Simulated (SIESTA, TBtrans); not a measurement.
# Green-function transport: point contact of two Au(111) tips, apexes (Au and Au) 2.95 Å apart as built, 3 x 3 cell (relaxed at zero bias, lead layers held), part 2 of 3

The experiment to be met: in break junctions of the monovalent metals, Au among them, the last plateau before tunnelling lies close to 1 G0 and is taken as a one-atom contact (Quantum properties of atomic-sized conductors (review, 2002), arXiv cond-mat/0208239). Aim: how much does the transmission of point contact of two Au(111) tips, apexes (Au and Au) 2.95 Å apart as built, 3 x 3 cell (relaxed at zero bias, lead layers held) hang on the level of theory, and what does each level cost? The current runs along the third cell vector; the first and last atoms are layers of the leads.

SIESTA 5.4.2 and TBtrans 5.4.2; PBE, numerical atomic orbitals (SZP), PseudoDojo norm-conserving files converted to PSML; other levels are named step by step (the session's first sound run).

So far. Step 2 (Relaxation with the leads held): The path lists 10 of the run's 25 geometries, picked evenly, with step numbers rebuilt afterwards that can be off by one. From the first geometry to the last the energy changes by -1.92 eV. Step 3 (The electrode): SIESTA lists orbital radii in bohr. The longest on the lead's atoms, 6.13 bohr, is 3.24 Å, so two such orbitals overlap up to 6.49 Å; the nearest atoms of layers two apart are 9.78 Å apart.

### Step 4. Self-consistent junction, 0 V, case PBE, SZP, periodic

This step: PBE, numerical atomic orbitals (SZP), PseudoDojo norm-conserving files converted to PSML; periodic run of the junction (SIESTA 5.4.2).

System of this step: point contact of two Au(111) tips, apexes (Au and Au) 2.95 Å apart as built, 3 x 3 cell as built, then relaxed. The cell holds 71 atoms: 71 Au. Cell: a = 8.846 Å, b = 8.846 Å, c = 26.785 Å, α = 90.0°, β = 90.0°, γ = 60.0°. Regions: left electrode layer, 27 atoms (27 Au); scattering region, 17 atoms (17 Au); right electrode layer, 27 atoms (27 Au). The structure's axis is c.

The junction runs as a periodic cell, and its Hamiltonian is saved for the transmission.

Input file DEV.fdf:

```
SystemLabel DEV
NumberOfAtoms 71
NumberOfSpecies 1
%block ChemicalSpeciesLabel
  1 79 Au
%endblock ChemicalSpeciesLabel
LatticeConstant 1.0 Ang
%block LatticeVectors
  8.845906 0.000000 0.000000
  4.422953 7.660779 0.000000
  0.000000 0.000000 26.784751
%endblock LatticeVectors
AtomicCoordinatesFormat Ang
%block AtomicCoordinatesAndAtomicSpecies
  0.000000 0.000000 1.203775 1
  1.474318 2.553593 1.203775 1
  2.948635 5.107186 1.203775 1
  2.948635 0.000000 1.203775 1
  4.422953 2.553593 1.203775 1
  5.897271 5.107186 1.203775 1
  5.897271 0.000000 1.203775 1
  7.371588 2.553593 1.203775 1
  8.845906 5.107186 1.203775 1
  1.474318 0.851198 3.611326 1
  2.948635 3.404791 3.611326 1
  4.422953 5.958384 3.611326 1
  4.422953 0.851198 3.611326 1
  5.897271 3.404791 3.611326 1
  7.371588 5.958384 3.611326 1
  7.371588 0.851198 3.611326 1
  8.845906 3.404791 3.611326 1
  10.320223 5.958384 3.611326 1
  2.948635 1.702395 6.018877 1
  4.422953 4.255988 6.018877 1
  5.897271 6.809581 6.018877 1
  5.897271 1.702395 6.018877 1
  7.371588 4.255988 6.018877 1
  8.845906 6.809581 6.018877 1
  8.845906 1.702395 6.018877 1
  10.320223 4.255988 6.018877 1
  11.794541 6.809581 6.018877 1
  5.896276 5.046869 8.161099 1
  4.471606 2.581670 8.161290 1
  7.318863 2.582894 8.161100 1
  5.895647 3.403853 10.281962 1
  5.892907 3.402278 14.077601 1
  5.894992 5.042159 16.205720 1
  4.474101 2.583122 16.207010 1
  7.314134 2.584142 16.205718 1
  2.948635 1.702395 18.358324 1
  4.422953 4.255988 18.358324 1
  5.897271 6.809581 18.358324 1
  5.897271 1.702395 18.358324 1
  7.371588 4.255988 18.358324 1
  8.845906 6.809581 18.358324 1
  8.845906 1.702395 18.358324 1
  10.320223 4.255988 18.358324 1
  11.794541 6.809581 18.358324 1
  0.000000 0.000000 20.765875 1
  1.474318 2.553593 20.765875 1
  2.948635 5.107186 20.765875 1
  2.948635 0.000000 20.765875 1
  4.422953 2.553593 20.765875 1
  5.897271 5.107186 20.765875 1
  5.897271 0.000000 20.765875 1
  7.371588 2.553593 20.765875 1
  8.845906 5.107186 20.765875 1
  1.474318 0.851198 23.173425 1
  2.948635 3.404791 23.173425 1
  4.422953 5.958384 23.173425 1
  4.422953 0.851198 23.173425 1
  5.897271 3.404791 23.173425 1
  7.371588 5.958384 23.173425 1
  7.371588 0.851198 23.173425 1
  8.845906 3.404791 23.173425 1
  10.320223 5.958384 23.173425 1
  2.948635 1.702395 25.580976 1
  4.422953 4.255988 25.580976 1
  5.897271 6.809581 25.580976 1
  5.897271 1.702395 25.580976 1
  7.371588 4.255988 25.580976 1
  8.845906 6.809581 25.580976 1
  8.845906 1.702395 25.580976 1
  10.320223 4.255988 25.580976 1
  11.794541 6.809581 25.580976 1
%endblock AtomicCoordinatesAndAtomicSpecies
XC.Functional GGA
XC.Authors PBE
PAO.BasisSize SZP
PAO.EnergyShift 0.01 Ry
PAO.SplitNorm 0.15
Mesh.Cutoff 250 Ry
ElectronicTemperature 300 K
Spin non-polarized
MaxSCFIterations 200
SCF.MustConverge true
SCF.DM.Tolerance 0.0001
SCF.H.Tolerance 0.001 eV
SCF.Mixer.Method Pulay
SCF.Mixer.Weight 0.05
SCF.Mixer.History 10
WriteMullikenPop 1
%block kgrid.MonkhorstPack
  3 0 0 0.0
  0 3 0 0.0
  0 0 1 0.0
%endblock kgrid.MonkhorstPack
%block TS.Elecs
  Left
  Right
%endblock TS.Elecs
%block TS.Elec.Left
  HS ELEC.TSHS
  chemical-potential Left
  semi-inf-direction -A3
  electrode-position 1
  bulk false
  Eta 0.0001 eV
  Out-of-core true
  tbt.Out-of-core false
%endblock TS.Elec.Left
%block TS.Elec.Right
  HS ELEC.TSHS
  chemical-potential Right
  semi-inf-direction +A3
  electrode-position end -1
  bulk false
  Eta 0.0001 eV
  Out-of-core true
  tbt.Out-of-core false
%endblock TS.Elec.Right
%block TS.ChemPots
  Left
  Right
%endblock TS.ChemPots
%block TS.ChemPot.Left
  mu V/2
  contour.eq
    begin
      C-Left
      T-Left
    end
%endblock TS.ChemPot.Left
%block TS.Contour.C-Left
  part circle
  from -130.0 eV + V/2 to -10 kT + V/2
  points 40
  method g-legendre
%endblock TS.Contour.C-Left
%block TS.Contour.T-Left
  part tail
  from prev to inf
  points 10
  method g-fermi
%endblock TS.Contour.T-Left
%block TS.ChemPot.Right
  mu -V/2
  contour.eq
    begin
      C-Right
      T-Right
    end
%endblock TS.ChemPot.Right
%block TS.Contour.C-Right
  part circle
  from -130.0 eV - V/2 to -10 kT - V/2
  points 40
  method g-legendre
%endblock TS.Contour.C-Right
%block TS.Contour.T-Right
  part tail
  from prev to inf
  points 10
  method g-fermi
%endblock TS.Contour.T-Right
TS.Elecs.Neglect.Principal true
TS.Contours.Eq.Pole 2.5 eV
%block TS.Contours.nEq
  neq
%endblock TS.Contours.nEq
%block TS.Contour.nEq.neq
  part line
  from -|V|/2 - 5 kT to |V|/2 + 5 kT
  delta 0.02 eV
  method mid-rule
%endblock TS.Contour.nEq.neq
SaveElectrostaticPotential true
DM.UseSaveDM true
SolutionMethod diagon
TS.HS.Save true
```

Command:

```sh
$ OMP_NUM_THREADS=1 mpirun -n 8 siesta DEV.fdf > periodic.scf0.out
```

The program printed:

```text
[set-up: chosen lines alone; mixer, timer, moment and ruler lines and repeats of a warning are left out throughout]
                           *  WELCOME TO SIESTA  *
reinit: Reading from file DEV.fdf
reinit: System Label: DEV
Semicore shell(s) with  8 electrons included in the valence for Au
# WARNING: This information might be incomplete!
siesta: System type = bulk
initatomlists: Number of atoms, orbitals, and projectors:     71   923  1775
redata: Spin configuration                          = none
redata: Mesh Cutoff                                 =   250.0000 Ry
redata: Max. number of SCF Iter                     =      200
Total number of electrons:  1349.000000
siesta: k-grid: Number of k-points = 5
Attempting to read DM from file... Failed...
InitMesh: MESH = 80 x 80 x 256 = 1638400
InitMesh: Mesh cutoff (required, used) =   250.000   252.468 Ry
[...]
iscf     Eharris(eV)        E_KS(eV)     FreeEng(eV)     dDmax    Ef(eV) dHmax(eV)
   scf:    1  -285663.938042  -285970.723964  -285970.806759  0.656324  0.262822 34.908330
   scf:    2  -285722.210559  -286009.104596  -286009.167969  0.245510 -0.152034 33.971016
   scf:    3  -286092.318936  -286101.165182  -286101.202769  0.165251 -0.264604 12.031589
   scf:    4  -286183.079805  -286146.127509  -286146.161028  0.076967 -0.960196  7.553456
   scf:    5  -286199.877241  -286176.802979  -286176.853099  0.080983 -1.775314  4.649930
   scf:    6  -286185.941886  -286182.107998  -286182.135625  0.030602 -2.071066  1.788464
   scf:    7  -286184.483006  -286183.539476  -286183.563116  0.014859 -2.109459  1.875262
   scf:    8  -286183.781833  -286184.033805  -286184.057091  0.016812 -2.050888  1.601469
   scf:    9  -286184.158332  -286184.336859  -286184.356355  0.019973 -2.145749  0.593347
   scf:   10  -286184.229864  -286184.384272  -286184.405586  0.008535 -2.149341  0.947414
   scf:   11  -286184.478812  -286184.440735  -286184.463043  0.003990 -2.126679  0.545623
   scf:   12  -286184.371786  -286184.456808  -286184.478540  0.005710 -2.125792  0.415207
   scf:   13  -286184.479386  -286184.477897  -286184.499864  0.002195 -2.131378  0.049910
   scf:   14  -286184.478608  -286184.478428  -286184.500510  0.000364 -2.130504  0.023033
   scf:   15  -286184.478514  -286184.478497  -286184.500590  0.000130 -2.131503  0.017718
   scf:   16  -286184.478909  -286184.478721  -286184.500903  0.000283 -2.132481  0.008260
   scf:   17  -286184.478775  -286184.478754  -286184.501026  0.000209 -2.133748  0.007124
   scf:   18  -286184.478754  -286184.478755  -286184.501045  0.000071 -2.134150  0.004311
   scf:   19  -286184.478700  -286184.478729  -286184.501065  0.000118 -2.134829  0.001834
   scf:   20  -286184.478720  -286184.478724  -286184.501067  0.000011 -2.134935  0.001420
   scf:   21  -286184.478719  -286184.478722  -286184.501069  0.000017 -2.135097  0.001054
   scf:   22  -286184.478718  -286184.478720  -286184.501071  0.000018 -2.135172  0.000939
SCF Convergence by DM+H criterion
max |DM_out - DM_in|         :     0.0000176100
max |H_out - H_in|      (eV) :     0.0009394264
SCF cycle converged after 22 iterations
[...]
siesta: E_KS(eV) =          -286184.4787
[...]
Max    1.009212    constrained
[...]
siesta: Final energy (eV):
siesta:  Band Struct. =  -45314.343043
siesta:       Kinetic =   81852.527960
siesta:       Hartree =  473562.295318
siesta:         Edftu =       0.000000
siesta:       Eso     =       0.000000
siesta:    Ext. field =       0.000000
siesta:         Exch. =  -47334.173504
siesta:         Corr. =   -2918.039756
siesta:     Bulk bias =       0.000000
siesta:   Exch.-corr. =  -50252.213259
siesta:  Ion-electron =-1038252.063775
siesta:       Ion-ion =  246904.975035
siesta:       Ekinion =       0.000000
siesta: D3 dispersion =       0.000000
siesta:         Total = -286184.478720
siesta:         Fermi =      -2.135172
[...]
WARNING: BASIS_ENTHALPY and BASIS_HARRIS_ENTHALPY files are deprecated. They will be removed in future releases.
[...]
dhscf: Vacuum level (max, mean) =    1.752818    1.396357 eV
[...]
Job completed
Job completed
```

Run time: 2.5 min. Hardware: 8 MPI ranks of Arm Neoverse N1, shared host; peak memory 1.8 GiB.

This step gave:

```yaml
free_energy: -286184.5011 eV
fermi_energy: -2.135 eV
orbitals: 923
```

This run is periodic; the leads' self-energies come in only at the next step. The largest force on an atom between the electrode layers is 1.3 eV/Å; atoms there that the relaxation held count too.

### Step 5. Transmission at zero bias, case PBE, SZP, periodic

This step: PBE, numerical atomic orbitals (SZP), PseudoDojo norm-conserving files converted to PSML; Hamiltonian of the periodic cell between leads' self-energies (TBtrans 5.4.2).

With the Hamiltonian fixed, the transmission follows on an energy grid along the real axis; no further self-consistency is needed.

Input file TBT.fdf:

```
TS.Voltage 0 eV
TBT.HS DEV.TSHS
%block TBT.k
  4 0 0 0.0
  0 4 0 0.0
  0 0 1 0.0
%endblock TBT.k
%block TBT.Contour.line
  from -0.62 eV to 0.62 eV
  delta 0.04 eV
  method mid-rule
%endblock TBT.Contour.line
TBT.T.Bulk true
TBT.DOS.Gf true
TBT.T.Eig 5
TBT.Elecs.Eta 0.0001 eV
%include DEV.fdf
```

Command:

```sh
$ OMP_NUM_THREADS=1 mpirun -n 8 tbtrans TBT.fdf > periodic.tbt0.out
```

The program printed:

```text
[set-up: chosen lines alone; mixer, timer, moment and ruler lines and repeats of a warning are left out throughout]
                           *  WELCOME TO TBtrans  *
reinit: Reading from file TBT.fdf
reinit: System Label: DEV
tbt: Number of transport k-points = 10
tbt: Electronic temperature (reference)             =  300.0000 K
tbt: No applied bias
tbt:           >> Electrodes <<
tbt: >> Left
tbt:   Chemical shift                               =    0.000000 eV
tbt:   Electronic temperature                       =  300.000000 K
tbt:   Electrode self-energy imaginary Eta          =  0.1000E-03 eV
tbt: >> Right
tbt:   Chemical shift                               =    0.000000 eV
tbt:   Electronic temperature                       =  300.000000 K
tbt:   Electrode self-energy imaginary Eta          =  0.1000E-03 eV
ts:              >> TBtrans contour <<
 Left principal cell is perfect!
 Right principal cell is perfect!
Region (17): [A]-device
  [ 28 -- 44 ]
  [ 1 -- 27 ]
  [ 28 -- 31 ]
  [ 45 -- 71 ]
  [ 33 -- 44 ]
Region (3): [TRI] device region
tbt: [memory] sum of electrode and sparse: 26.832 MB
tbt: Estimated file size of DEV.TBT.nc: 1.111 MB
[...]
Currents (ensure entire Fermi function window):
Left -> Right, V [V] / I [A]:  0.00000     V /  0.00000     A
Left -> Right, V [V] / P [W]:  0.00000     V /  0.00000     W
```

It took 4.7 min on 8 MPI ranks; peak memory 0.77 GiB.

Numbers from this step:

| Property | Result |
| --- | --- |
| transmission at the Fermi level | 0.6128 |
| open channels of the lead | 7.685 |
| conductance | 0.6129 G₀ |

One spin. Table of transmission by energy, zero at the Fermi level:

energy (eV), transmission and a bar from the least value:
```
   -0.600      0.352 
   -0.560      0.352 
   -0.520      0.365 #
   -0.480      0.395 ####
   -0.440      0.405 #####
   -0.400      0.389 ###
   -0.360      0.393 ####
   -0.320      0.407 #####
   -0.280      0.424 ######
   -0.240      0.444 ########
   -0.200      0.465 ##########
   -0.160      0.489 ############
   -0.120      0.514 ##############
   -0.080      0.542 #################
   -0.040      0.574 ###################
    0.000      0.613 #######################
    0.040      0.665 ###########################
    0.080      0.695 ##############################
    0.120      0.590 #####################
    0.160      0.462 ##########
    0.200      0.424 ######
    0.240      0.416 ######
    0.280      0.419 ######
    0.320      0.425 ######
    0.360      0.433 #######
    0.400      0.441 ########
    0.440      0.451 #########
    0.480      0.460 ##########
    0.520      0.470 ##########
    0.560      0.480 ###########
    0.600      0.491 ############
```

At the mean Fermi level; k in fractions of b1, b2. Transmission by k:

```
   k1         k2  weight       t
-0.25  -1.09e-17   0.125  0.8452
    0          0  0.0625   0.071
  0.5   2.17e-17  0.0625  0.5199
-0.25       0.25   0.125  0.5176
    0       0.25   0.125  0.8452
 0.25       0.25   0.125  0.8448
  0.5       0.25   0.125  0.5174
-0.25        0.5   0.125  0.5174
    0        0.5  0.0625  0.5199
  0.5        0.5  0.0625  0.5197
```

One spin. Open channels of the lead against energy, zero at the Fermi level:

```
energy (eV)  open channels of the lead
     -0.600                       5.81
     -0.560                       6.56
     -0.520                       6.56
     -0.480                       6.56
     -0.440                       7.67
     -0.400                       7.68
     -0.360                       7.68
     -0.320                       7.68
     -0.280                       7.68
     -0.240                       7.68
     -0.200                       7.68
     -0.160                       7.69
     -0.120                       7.69
     -0.080                       7.69
     -0.040                       7.69
      0.000                       7.69
      0.040                       7.68
      0.080                       7.31
      0.120                       7.31
      0.160                       7.31
      0.200                       7.31
      0.240                       7.31
      0.280                       7.31
      0.320                       7.31
      0.360                       7.31
      0.400                       7.31
      0.440                       7.31
      0.480                       7.31
      0.520                       7.31
      0.560                       7.31
      0.600                       7.31
```

Eigenchannel transmission against energy, zero at the Fermi level:

```
energy (eV)  channel 1  channel 2  channel 3
     -0.600      0.351     4.3e-4     3.5e-4
     -0.560      0.351     4.6e-4     3.7e-4
     -0.480      0.394     5.4e-4     4.4e-4
     -0.440      0.404     5.8e-4     4.7e-4
     -0.360      0.392     6.7e-4     5.4e-4
     -0.320      0.405     7.2e-4     5.8e-4
     -0.240      0.442     8.3e-4     6.7e-4
     -0.200      0.464     8.9e-4     7.3e-4
     -0.160      0.487     9.5e-4     7.8e-4
     -0.080      0.540    0.00110     9.1e-4
     -0.040      0.572    0.00119     9.8e-4
      0.000      0.610    0.00128    0.00106
      0.040      0.663    0.00140    0.00114
      0.080      0.692    0.00135    0.00123
      0.160      0.459    0.00151     1.0e-3
      0.200      0.421    0.00163     9.9e-4
      0.240      0.414    0.00176    0.00103
      0.320      0.422    0.00206    0.00118
      0.360      0.429    0.00223    0.00128
      0.440      0.447    0.00259    0.00151
      0.480      0.456    0.00279    0.00165
      0.560      0.475    0.00321    0.00195
      0.600      0.485    0.00344    0.00212
```

The conductance is 0.613 G0. At the Fermi level one eigenchannel carries it, with T = 0.61 (means over the transverse mesh). By hand: With G0 = 2e²/h = 77.48 µS, G = 0.613 × 77.48 µS = 47.5 µS, a resistance of 21.1 kΩ a cell.

### Step 6. The junction at zero bias, case basis SZ

This step: PBE, numerical atomic orbitals (SZ), PseudoDojo norm-conserving files converted to PSML; periodic run of the junction (SIESTA 5.4.2).

Changed here: basis SZ. A smaller basis is cheaper as a rule and a larger one more complete; the conductance shows what that is worth. The electrode was run again at this level first.

DEV.fdf, as its differences from that of step 4:

```diff
@@ -88,3 +88,3 @@
 XC.Authors PBE
-PAO.BasisSize SZP
+PAO.BasisSize SZ
 PAO.EnergyShift 0.01 Ry
```

Command:

```sh
$ OMP_NUM_THREADS=1 mpirun -n 8 siesta DEV.fdf > sz.scf0.out
```

The program printed:

```text
[...]
initatomlists: Number of atoms, orbitals, and projectors:     71   710  1775
siesta: k-grid: Number of k-points = 5
Attempting to read DM from file... Failed...
InitMesh: MESH = 80 x 80 x 256 = 1638400
[...]
iscf     Eharris(eV)        E_KS(eV)     FreeEng(eV)     dDmax    Ef(eV) dHmax(eV)
[...]
scf:   15  -285885.263491  -285885.263503  -285885.306933  0.000221  2.105704  0.002679
   scf:   16  -285885.263523  -285885.263513  -285885.306935  0.000150  2.105912  0.001966
   scf:   17  -285885.263529  -285885.263521  -285885.306936  0.000081  2.105918  0.001036
   scf:   18  -285885.263522  -285885.263521  -285885.306936  0.000005  2.105915  0.000878
[...]
SCF Convergence by DM+H criterion
max |DM_out - DM_in|         :     0.0000050150
max |H_out - H_in|      (eV) :     0.0008783028
SCF cycle converged after 18 iterations
siesta:         Total = -285885.263521
siesta:         Fermi =       2.105915
dhscf: Vacuum level (max, mean) =    1.406977    1.314294 eV
Job completed
```

Run time: 72 s. Hardware: 8 MPI ranks; peak memory 1.6 GiB.

The largest force on an atom between the electrode layers is 2.4 eV/Å.

### Step 7. Transmission at zero bias, case basis SZ

This step: PBE, numerical atomic orbitals (SZ), PseudoDojo norm-conserving files converted to PSML; Hamiltonian of the periodic cell between leads' self-energies (TBtrans 5.4.2).

TBT.fdf is that of step 5.

Command:

```sh
$ OMP_NUM_THREADS=1 mpirun -n 8 tbtrans TBT.fdf > sz.tbt0.out
```

The program printed:

```text
[set-up: chosen lines alone; mixer, timer, moment and ruler lines and repeats of a warning are left out throughout]
                           *  WELCOME TO TBtrans  *
reinit: Reading from file TBT.fdf
reinit: System Label: DEV
tbt: Number of transport k-points = 10
tbt: Electronic temperature (reference)             =  300.0000 K
tbt: No applied bias
tbt:           >> Electrodes <<
tbt: >> Left
tbt:   Chemical shift                               =    0.000000 eV
tbt:   Electronic temperature                       =  300.000000 K
[...]
tbt:   Electronic temperature                       =  300.000000 K
tbt:   Electrode self-energy imaginary Eta          =  0.1000E-03 eV
ts:              >> TBtrans contour <<
 Left principal cell is perfect!
 Right principal cell is perfect!
Region (17): [A]-device
  [ 28 -- 44 ]
  [ 1 -- 27 ]
  [ 28 -- 31 ]
  [ 45 -- 71 ]
  [ 33 -- 44 ]
Region (3): [TRI] device region
tbt: [memory] sum of electrode and sparse: 14.348 MB
tbt: Estimated file size of DEV.TBT.nc: 878.574 kB
[...]
Currents (ensure entire Fermi function window):
Left -> Right, V [V] / I [A]:  0.00000     V /  0.00000     A
Left -> Right, V [V] / P [W]:  0.00000     V /  0.00000     W
```

The job ended after 2.3 min (8 MPI ranks; peak memory 0.55 GiB).

One spin. The transmission by energy, zero at the Fermi level:

```
energy (eV)  transmission
     -0.600         0.175
     -0.560         0.175
     -0.520         0.174
     -0.480         0.173
     -0.440         0.172
     -0.400         0.173
     -0.360         0.172
     -0.320         0.172
     -0.280         0.170
     -0.240         0.169
     -0.200         0.168
     -0.160         0.167
     -0.120         0.165
     -0.080         0.164
     -0.040         0.162
      0.000         0.161
      0.040         0.159
      0.080         0.158
      0.120         0.156
      0.160         0.155
      0.200         0.153
      0.240         0.151
      0.280         0.150
      0.320         0.148
      0.360         0.146
      0.400         0.144
      0.440         0.143
      0.480         0.141
      0.520         0.139
      0.560         0.137
      0.600         0.136
```

The conductance is 0.161 G0, 0.26 times that of the case PBE, SZP, periodic. At the Fermi level one eigenchannel carries it, with T = 0.16 (means over the transverse mesh). The thermopower is positive, since T(E) falls through the Fermi level.

(Part 2 of 3 ends here.)

[Logs are printed without paths, hosts, clocks, repeated set-up lines and the standing remarks that a program may print on its own settings, such as how far it seeks lower states.]

[Hosts, paths, dates, database ids (printed as entryN), source tags and the programs' standing remarks are cut or masked in the printed files.]

[The hand estimate by Mott's formula is printed only where it lies within 25 % of the full integral.]
